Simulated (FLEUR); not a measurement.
Entries from a set of simulations; values are calculated unless marked as measured.

```xyz
10
Lattice="6.250 0.000 0.000 -3.125 5.412 0.000 0.000 0.000 5.885" Properties=species:S:1:pos:R:3 pbc="T T T" subject="CeTiGe3: parallel and opposed starts" method="PBE with U = 6 eV on Ce f; all-electron FLAPW, Dirac cores, scalar-relativistic bands (and 1 further level or step)" program="FLEUR MaX-R8.1" settings_of_one_run="kmax 3.6 1/bohr, gmax 10.8 1/bohr, muffin tin radii Ce: 2.8, Ti: 2.45, Ge: 2.34 bohr, lmax Ce: [10, 8], Ti: [10, 8], Ge: [8, 6], hist occupations, smearing width 0.15 eV, mixer Anderson, mixing 0.05, max iterations 120, stop 0.0001 me/bohr³, collinear spin, 6×6×6 k-mesh, double counting FLL, mesh matched on, seeded occupations whole cubic f orbitals, Hund's first rule, starting moments 1 1 0 0 0 0 0 0 0 0 μB" cost="3 runs, 29 min in all on 8 MPI ranks of Arm Neoverse V2, shared host (the runs of this entry)" notes="The run is spin-polarised, with a total moment of 1.94 μB a cell. Known weakness: open f shell state may not be lowest. The f shell was seeded by Hund’s rules, so the run need not end in the lowest state; crystal-field states that mix several m can carry less. This is the lowest of 2 finished starts, no proof of the ground state." lowest_state_found="ferromagnetic (initial ferro ++)" largest_site_spin_moment="0.973 μB" next_finished_state="antiferromagnetic, 3.79 meV a seeded atom higher" orbital_moment_on_the_atom_of_largest_spin_along_its_spin_spin_orbit_run="-2.87 μB" spin_plus_orbital_moment="Ce 1.88 μB"
Ce    0.000    3.608    1.471
Ce    3.125    1.804    4.414
Ti    0.000    0.000    2.943
Ti    0.000    0.000    0.000
Ge    0.000    2.142    4.414
Ge    3.125    3.270    1.471
Ge    1.270    4.341    4.414
Ge    1.855    1.071    1.471
Ge   -1.270    4.341    4.414
Ge    4.395    1.071    1.471
```

[Logs and program files are shortened in this print: banners, set-up blocks, solver, clock and traceback lines can be left out without a mark of their own.]

[Logs are printed without paths, hosts, clocks, repeated set-up lines and the standing remarks that a program may print on its own settings, such as how far it seeks lower states.]

[Hosts, paths, dates, database ids (printed as entryN), source tags and the programs' standing remarks are cut or masked in the printed files.]

[Where a cell is said to come from a database of computed structures, the database is the Materials Project.]
